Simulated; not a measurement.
## LiBr (Fm-3m):H_i (+1), local modes and isotope shifts

Which modes are local to H_i in LiBr (Fm-3m), and how do they shift with mass?

Main program and level: unnamed code; plane-wave PAW DFT, PBE; finite-displacement force constants among the atoms nearest to a defect, the others at rest.

### 1. The starting structure

The cell holds 55 atoms: 27 Li, 27 Br and 1 H. Its edges and angles: a = 11.686 Å, b = 11.686 Å, c = 11.686 Å, α = 60.0°, β = 60.0°, γ = 60.0°. It derives from LiBr (space group Fm-3m). Nearest the centre at fractional (0.417, 0.583, 0.583): Br28 at 1.21 Å, H55 at 1.35 Å, Li35 at 1.71 Å, Br16 at 2.83 Å, Br34 at 3.10 Å, Br12 at 3.10 Å, Br30 at 3.15 Å, Li51 at 3.18 Å. The cell carries charge +1.

The cell's shortest repeat is 11.7 Å.

### 2. Vibrational modes, charge +1

Displacing only the atoms next to the defect is far cheaper than the whole cell and serves for modes that stay there; each atom costs up to six self-consistent solves.

The 5 atoms nearest to the defect's light atom are displaced in turn, the others stay at rest.

The input, phon.qp1/input.yaml:

```yaml
crystal:
  lattice:
    - [0.0, 8.26332067, 8.26332067]
    - [8.26332067, 0.0, 8.26332067]
    - [8.26332067, 8.26332067, 0.0]
  atoms:
    - { symbol: Li, position: [0.00158804245, -0.00180745893, 0.00149991147] }
    - { symbol: Br, position: [0.16558971154, 0.16022086681, 0.17273466115] }
    - { symbol: Li, position: [-0.01142232086, 0.0111736531, 0.32039357291] }
    - { symbol: Br, position: [0.16560922321, 0.16018613676, 0.5042606384] }
    - { symbol: Li, position: [-0.01135587085, 0.01111693005, 0.68262972843] }
    - { symbol: Br, position: [0.16778290785, 0.16660148346, 0.83421193904] }
    - { symbol: Li, position: [0.00305348927, 0.33472432326, 0.00037789618] }
    - { symbol: Br, position: [0.16599138386, 0.49759643437, 0.16959821943] }
    - { symbol: Li, position: [-5.749564e-05, 0.33144018787, 0.33577442791] }
    - { symbol: Br, position: [0.16724902443, 0.49859336549, 0.49864837395] }
    - { symbol: Li, position: [0.00307102918, 0.33469682117, 0.66479461014] }
    - { symbol: Br, position: [0.16726954746, 0.4986246717, 0.8382849374] }
    - { symbol: Li, position: [-0.00190754177, 0.66315695884, 0.00544574906] }
    - { symbol: Br, position: [0.16449987219, 0.835297473, 0.16447697444] }
    - { symbol: Li, position: [-0.00186645733, 0.66308759363, 0.33619711606] }
    - { symbol: Br, position: [0.1888070844, 0.81095237054, 0.50139391639] }
    - { symbol: Li, position: [-0.00577756247, 0.65807844597, 0.67529841237] }
    - { symbol: Br, position: [0.16450081379, 0.8352909656, 0.83847850127] }
    - { symbol: Li, position: [0.33664607256, 0.00163311885, -0.00232489227] }
    - { symbol: Br, position: [0.50018443879, 0.16469043727, 0.16900728625] }
    - { symbol: Li, position: [0.34175579539, 0.00547347075, 0.32784002955] }
    - { symbol: Br, position: [0.50252297721, 0.17094850283, 0.49888023697] }
    - { symbol: Li, position: [0.33657644664, 0.00162834929, 0.66694896037] }
    - { symbol: Br, position: [0.50253986925, 0.17089474709, 0.83052667573] }
    - { symbol: Li, position: [0.33150386369, 0.32955565612, 0.00558699885] }
    - { symbol: Br, position: [0.50354448667, 0.49623309531, 0.16464357412] }
    - { symbol: Li, position: [0.33148370882, 0.32962335759, 0.33621834984] }
    - { symbol: Br, position: [0.48051097082, 0.51919976097, 0.50166773959] }
    - { symbol: Li, position: [0.32636704985, 0.32531466531, 0.67556180036] }
    - { symbol: Br, position: [0.50357064146, 0.49620536924, 0.83853340611] }
    - { symbol: Li, position: [0.33392832834, 0.66583686368, 0.0015694385] }
    - { symbol: Br, position: [0.50121343831, 0.83249321456, 0.16474397701] }
    - { symbol: Li, position: [0.33383006252, 0.6659503544, 0.29873360804] }
    - { symbol: Br, position: [0.50118007383, 0.83248116163, 0.50440543246] }
    - { symbol: Li, position: [0.33388987501, 0.66578855296, 0.70444569486] }
    - { symbol: Br, position: [0.50219851127, 0.83378598323, 0.83339906859] }
    - { symbol: Li, position: [0.66507497692, -0.00326877532, 0.00276150142] }
    - { symbol: Br, position: [0.83398123923, 0.16581718003, 0.16289548023] }
    - { symbol: Li, position: [0.66503910333, -0.00326767811, 0.33837140751] }
    - { symbol: Br, position: [0.83386916109, 0.16590868835, 0.50151969313] }
    - { symbol: Li, position: [0.66831865412, -0.00020568552, 0.66740558655] }
    - { symbol: Br, position: [0.83397895691, 0.16581147644, 0.84009977893] }
    - { symbol: Li, position: [0.66640142403, 0.33337446889, 0.00159099061] }
    - { symbol: Br, position: [0.82881900509, 0.49726371027, 0.17259098798] }
    - { symbol: Li, position: [0.67923984395, 0.32054208789, 0.32031999778] }
    - { symbol: Br, position: [0.82885594523, 0.49726425814, 0.50416986466] }
    - { symbol: Li, position: [0.67913406111, 0.32066117907, 0.68267956595] }
    - { symbol: Br, position: [0.83507016517, 0.49961518205, 0.83408959125] }
    - { symbol: Li, position: [0.67012386354, 0.66822518969, -0.00244045539] }
    - { symbol: Br, position: [0.83319806352, 0.83198938726, 0.16882038083] }
    - { symbol: Li, position: [0.67443814839, 0.67344406337, 0.32748296392] }
    - { symbol: Br, position: [0.83954671572, 0.83420216306, 0.49875192521] }
    - { symbol: Li, position: [0.67014594972, 0.66821053618, 0.66694003581] }
    - { symbol: Br, position: [0.83958507192, 0.83418508641, 0.83027815977] }
    - { symbol: H, position: [0.33499035786, 0.66476275685, 0.50162408782] }
  host:
    repeats: [3, 3, 3]
    atoms:
      - { symbol: Li, position: [0.0, 0.0, 0.0] }
      - { symbol: Br, position: [0.5, 0.5, 0.5] }
total_charge: 1
basis:
  ecutwfc: 420
  xc_grid: 2
hamiltonian:
  xc: pbe
kpoints:
  mp_grid: { grid: [1, 1, 1] }
scf:
  occupations: { method: fermi_dirac, width: 0.01 }
  max_iter: 80
output: {}
checkpoint:
  read: "../qp1.relax_smeared.run"
  write: "../phon.qp1.run"
  compress: false
  write_wavefunctions: false
  write_every: 100000
phonons:
  supercell: [1, 1, 1]
  displaced_sites: [15, 27, 32, 34, 54]
```

Run with:

```bash
dft run input.yaml --threads 4 --pin off --max-ram 7536MiB --backend cpu --events-out ev --progress --plain --runs-dir out
```

Numbers of over 12 decimals in the logs are rounded to 6 here.

Log:

```text
[... repeated set-up lines and file paths are left out, and long positions are rounded to six places ...]
Engine: dft, aarch64-unknown-linux-gnu
Pseudopotentials: kind: paw
Pseudopotential: Li, paw, valence charge 3, recommended cutoff 420 eV (normal), Li.paw
Pseudopotential: Br, paw, valence charge 7, recommended cutoff 420 eV (normal), Br.paw
Pseudopotential: H, paw, valence charge 1, recommended cutoff 420 eV (normal), H.paw
Functional definition: PBE
  parameter kappa = 0.804
  parameter beta = 0.066725
  exchange = pbe_x(kappa = kappa, mu = beta*pi^2/3)
  correlation = pbe_c(beta = beta)
Crystal: 55 atoms, lattice volume = 1128.480 Å³
Basis set: ecut = 420 eV, 22123 PW (Γ), exchange–correlation on 160×160×160 points (8 copies of the dense FFT grid, shifted against one another)
Bands: 190, of which v1, the nominal top of the filled ones, is band 135 counted from 1 (134 counted from 0)
Symmetry: 1 space group operations
k-points: 1
Non-local potential: Li, projectors of the file, l = 0: 3, l = 1: 2, l = 2: 1
Non-local potential: Br, projectors of the file, l = 0: 2, l = 1: 2, l = 2: 2
Non-local potential: H, projectors of the file, l = 0: 2, l = 1: 1
PAW form: soft (Blöchl's): semilocal exchange-correlation on the pseudo side does not see the compensation charge
PAW one-centre angular grid: Li, 110 points (default); XC on 64 Gauss nodes
PAW one-centre angular grid: Br, 110 points (default); XC on 64 Gauss nodes
PAW one-centre angular grid: H, 110 points (default); XC on 64 Gauss nodes
Initial density: read from a saved state, or passed on in memory by an earlier SCF of this step, an earlier step, the calling program or the single point that the run made first
Initial wavefunctions: those read from a saved state, or passed on in memory by an earlier step or the calling program
Functional: x = pbe(κ = 0.804, μ = 0.219515), c = pbe(β = 0.066725)
iter 1 solved again at ethr=1.37e-11 eV; its pass at ethr=3.10e-3 eV (dr2=3.71e-8 eV) is discarded
SCF iter   1: F=—  HF=-80772.489850 eV  |F-HF|=—  |Δ(HF+E_count)|=         —  Δρ=1.51e-6  dr2=3.69e-8  ethr=1.37e-11  ⟨swp⟩=2.0  Hψ=530  notcnv=0
preconditioner: auto → Resta (q_TF=auto, 2.150 Å⁻¹)  ε∞=2.9  [insulator: Δε(μ)=4.513 eV  Ē_g=11.680 eV  σ=0.010 eV  W_gap=1.00  n_scr=168 (ndim 8)  ℏωp=16.2 eV  f_vac=0.000  D(μ)=0.00/eV (n_scr^D=0)  ε∞_Penn≈2.9]
SCF iter   2: F=—  HF=-80772.489850 eV  |F-HF|=—  |Δ(HF+E_count)|=   5.31e-9  Δρ=7.29e-7  dr2=6.67e-9  ethr=1.37e-11  ⟨swp⟩=2.0  Hψ=283  notcnv=0
SCF iter   3: F=—  HF=-80772.489850 eV  |F-HF|=—  |Δ(HF+E_count)|=   7.44e-9  Δρ=2.59e-7  dr2=1.01e-9  ethr=2.47e-12  ⟨swp⟩=2.0  Hψ=283  notcnv=0
SCF iter   4: F=-80772.489850 eV  HF=-80772.489850 eV  |F-HF|=0.00e0  |Δ(HF+E_count)|=   1.48e-9  Δρ=4.90e-8  dr2=2.11e-11  ethr=1.00e-12  ⟨swp⟩=4.0  Hψ=697  notcnv=0
SCF 1 converged in 4 iterations: F = -80772.489850 eV  dr2 = 2.11e-11
[...]
SCF 2 converged in 7 iterations: F = -80772.489840 eV  dr2 = 6.13e-13
[...]
SCF 3 converged in 8 iterations: F = -80772.489832 eV  dr2 = 5.16e-12
[...]
SCF 4 converged in 7 iterations: F = -80772.489839 eV  dr2 = 7.36e-13
[...]
SCF 5 converged in 8 iterations: F = -80772.489833 eV  dr2 = 5.26e-12
[...]
SCF 6 converged in 7 iterations: F = -80772.489846 eV  dr2 = 1.04e-12
[...]
SCF 7 converged in 8 iterations: F = -80772.489844 eV  dr2 = 2.85e-12
[...]
SCF 8 converged in 7 iterations: F = -80772.489843 eV  dr2 = 8.40e-13
[...]
SCF 9 converged in 8 iterations: F = -80772.489846 eV  dr2 = 3.67e-12
[...]
SCF 10 converged in 7 iterations: F = -80772.489843 eV  dr2 = 8.05e-13
[...]
SCF 11 converged in 8 iterations: F = -80772.489845 eV  dr2 = 3.55e-12
[...]
SCF 12 converged in 7 iterations: F = -80772.489849 eV  dr2 = 7.93e-13
[...]
SCF 13 converged in 8 iterations: F = -80772.489849 eV  dr2 = 3.32e-12
[...]
SCF 14 converged in 7 iterations: F = -80772.489845 eV  dr2 = 8.89e-13
[...]
SCF 27 converged in 8 iterations: F = -80772.489840 eV  dr2 = 4.92e-12
[...]
SCF 28 converged in 7 iterations: F = -80772.489839 eV  dr2 = 8.28e-13
[...]
SCF 29 converged in 8 iterations: F = -80772.489832 eV  dr2 = 5.13e-12
[...]
SCF 30 converged in 7 iterations: F = -80772.489846 eV  dr2 = 1.03e-12
[...]
SCF 31 converged in 8 iterations: F = -80772.489844 eV  dr2 = 3.69e-12
SCF converged after 4 iterations
Free energy (F): -80772.489850 eV
Harris-Foulkes:  -80772.489850 eV  (|F-HF|=0.00e0)
Internal energy: -80772.489850 eV  (E = F + TS)
E sigma→0 (E₀):  -80772.489850 eV
Fermi energy:    4.325914 eV
--- Per-component energies (eV) ---
  E_band       = -2761.468999
  E_kinetic    = 4216.702890
  E_local      = -8505.242763  (includes V_loc(G=0)·N_el)
  E_nonlocal   = 1002.218891
  E_hartree    = 2191.111646
  E_xc         = -7455.287923
  E_vxc        = -3200.391534  (∫ρ·V_xc dr)
  E_paw        = -61225.464381  (= ΣΔE_a)
  E_vpaw       = -656.979181  (= ΣTr[D̂ρ^β])
  E_aug_tail   = -0.000684  (compensation charges beyond the density's cutoff)
  E_ewald      = -10996.527526
  E_smearing   = -0.000000  (= −TS)
  E_closure    = 0.000000  (closes the sum)
  E_deformation_potential = 10.549245  (in the stress; not in F)
  Σ components = -80772.489850   (vs F -80772.489850, Δ=0.00e0)
--- Forces (eV/Å), atoms counted from 1 ---
  atom   1  Li     0.00012787    -0.00044795    -0.00008346
  atom   2  Br     0.00071727     0.00013021    -0.00008977
  [... 9 atoms left out ...]
  atom  12  Br     0.00016747    -0.00028461    -0.00119587
  [... 3 atoms left out ...]
  atom  16  Br     0.00163326     0.00121739     0.00030745
  [... 11 atoms left out ...]
  atom  28  Br    -0.00151472     0.00137473     0.00046113
  atom  29  Li     0.00045513    -0.00018064     0.00001145
  atom  30  Br     0.00063651     0.00021167    -0.00015591
  [... 3 atoms left out ...]
  atom  34  Br     0.00020603    -0.00088543     0.00053931
  atom  35  Li     0.00026951     0.00071485     0.00018980
  [... 11 atoms left out ...]
  atom  47  Li    -0.00049182     0.00130175    -0.00015891
  [... 3 atoms left out ...]
  atom  51  Li     0.00037598    -0.00016064     0.00007113
  [... 3 atoms left out ...]
  atom  55  H      0.00102918    -0.00355282    -0.00018204
  max |Σ_I F_I| component: 3.60e-6 eV/Å
--- Band table (eV) ---
  k-point 0: bands = ["-42.4491", "-42.4491", "-42.4179", "-42.4176", [... 182 left out ...] "11.1727", "11.2359", "11.2430", "11.2452"]
--- Phonons: 30 displaced members + reference (amplitude 0.0025 Å, Σ member SCF iterations 226) ---
  symmetry images taken by strict's conditions (phonons.symmetry_images: auto; settled by no image being taken that strict refuses)
  force constants formed among 5 of 55 sites (Br 15, Br 27, Li 32, Li 34, H 54); the other 50 at rest. The modes move the named sites alone.
  the frequencies, the zero-point energy and the sums are of the block with the acoustic sum rule laid on its rows. Row sums over every site: 9.8e-5 eV/Å² at the most
  transpose residual: 7.8e-5 eV/Å²
  largest component of a force at the reference: 3.6e-3 eV/Å on a named site, 2.0e-3 eV/Å on a site at rest
  frequencies among the named sites at Γ of the cell (cm⁻¹): 40.45 63.65 66.29 68.29 73.05 142.45 144.76 205.14 248.58 260.06 266.14 284.95 644.55 769.49 983.42
  unstable modes among the named sites: 0
  frequencies as built, with no sum rule (cm⁻¹): 40.45 63.65 66.28 68.29 73.05 142.43 144.75 205.14 248.58 260.06 266.14 284.95 644.55 769.50 983.41
  zero-point energy: 0.264164 eV/cell   skipped modes (ω ≤ 0): 0
  not written: the harmonic force-constant file, the file of eigenvectors (these modes' are written with the force constants), the density of states and the dispersion, which are of every site
```

The job ended after 2.5 min (4 threads of Arm Neoverse V1, shared host; peak memory 1.1 GiB; 9.5 min of CPU time).

Frequencies (cm⁻¹): 40, 64, 66, 68, 73, 142, 145, 205, 249, 260, 266, 285, 645, 769, 983.

The highest modes, neighbours within 0.3 cm⁻¹ together, with the atoms that hold the largest share of the mass-weighted motion:

```csv
mode (cm⁻¹),modes,mostly on,share
983,1,H55,0.98
769,1,H55,0.98
645,1,H55,0.99
285,1,2 Li atoms,1.00
266,1,2 Li atoms,1.00
260,1,2 Li atoms,0.98
249,1,2 Li atoms,0.98
205,1,2 Br atoms,1.00
145,1,2 Li atoms,1.00
142,1,2 Li atoms,1.00
73,1,2 Br atoms,0.99
68,1,2 Br atoms,0.99
```

Displacements in the mode at 983 cm⁻¹, the longest set to 1:

```csv
atom,x,y,z
H55,0.71,-0.71,0.00
Li33,0.02,-0.02,0.00
Li35,0.02,-0.02,0.00
```

The same force constants with one atom's mass changed (harmonic; one of equivalent atoms and modes; a selection: the three modes with most weight on each atom were tried, and rows pass where the shift fits the atom's share). 0.113 u is the muon, whose zero-point motion makes the harmonic value poor.

```csv
atom,mass (u),new mass (u),mode (cm⁻¹),with the new mass (cm⁻¹),old over new
H55,1.008,0.113,983,2902,0.339
H55,1.008,0.113,770,2279,0.338
H55,1.008,0.113,644,1915,0.337
H55,1.008,2.014,983,704,1.396
H55,1.008,2.014,770,549,1.401
H55,1.008,2.014,644,458,1.408
H55,1.008,3.016,983,583,1.686
H55,1.008,3.016,770,453,1.698
H55,1.008,3.016,644,376,1.716
Li35,6.940,6.015,285,298,0.957
```

### 3. What came out

```
atoms displaced      : 5
highest modes        : 983, 769, 645, 285 cm⁻¹
highest mode lies on : H55, share 0.98
```

What this shows: The highest mode among the displaced atoms lies at 983 cm⁻¹, with a share of 0.98 on H55. More than 3 % above the host's highest zone-centre mode (321 cm⁻¹, from a linear-response run of the host's unit cell, which may be at another functional or a lower cutoff, so it is good to some per cent) lie 983 cm⁻¹ (H55), 769 cm⁻¹ (H55), 645 cm⁻¹ (H55). A mode above the host's spectrum can't spread into the crystal, and holding atoms can only lower the highest mode, so that one is local unless the host has higher modes off the zone centre. In the relaxed cell the nearest neighbours of H55 are Br28 at 1.70 Å, Br16 at 1.71 Å and Li35 at 2.37 Å. Deuterium moves the 983 cm⁻¹ mode to 704 cm⁻¹, a ratio of 1.396 against √2 = 1.414 for a hydrogen on a fixed wall. Limits: harmonic modes at zero temperature, the far atoms held, one cell of 55 atoms sampled at the zone centre, and PBE's own bond lengths, which move frequencies by a few per cent.

[Logs are printed without paths, hosts, clocks, repeated set-up lines and the standing remarks that a program may print on its own settings, such as how far it seeks lower states.]

[Hosts, paths, dates, database ids (printed as entryN), source tags and the programs' standing remarks are cut or masked in the printed files.]

[For some hosts the program warned that the k-mesh of the response run may be too coarse for force constants and the static dielectric constant; such warnings are not shown here.]
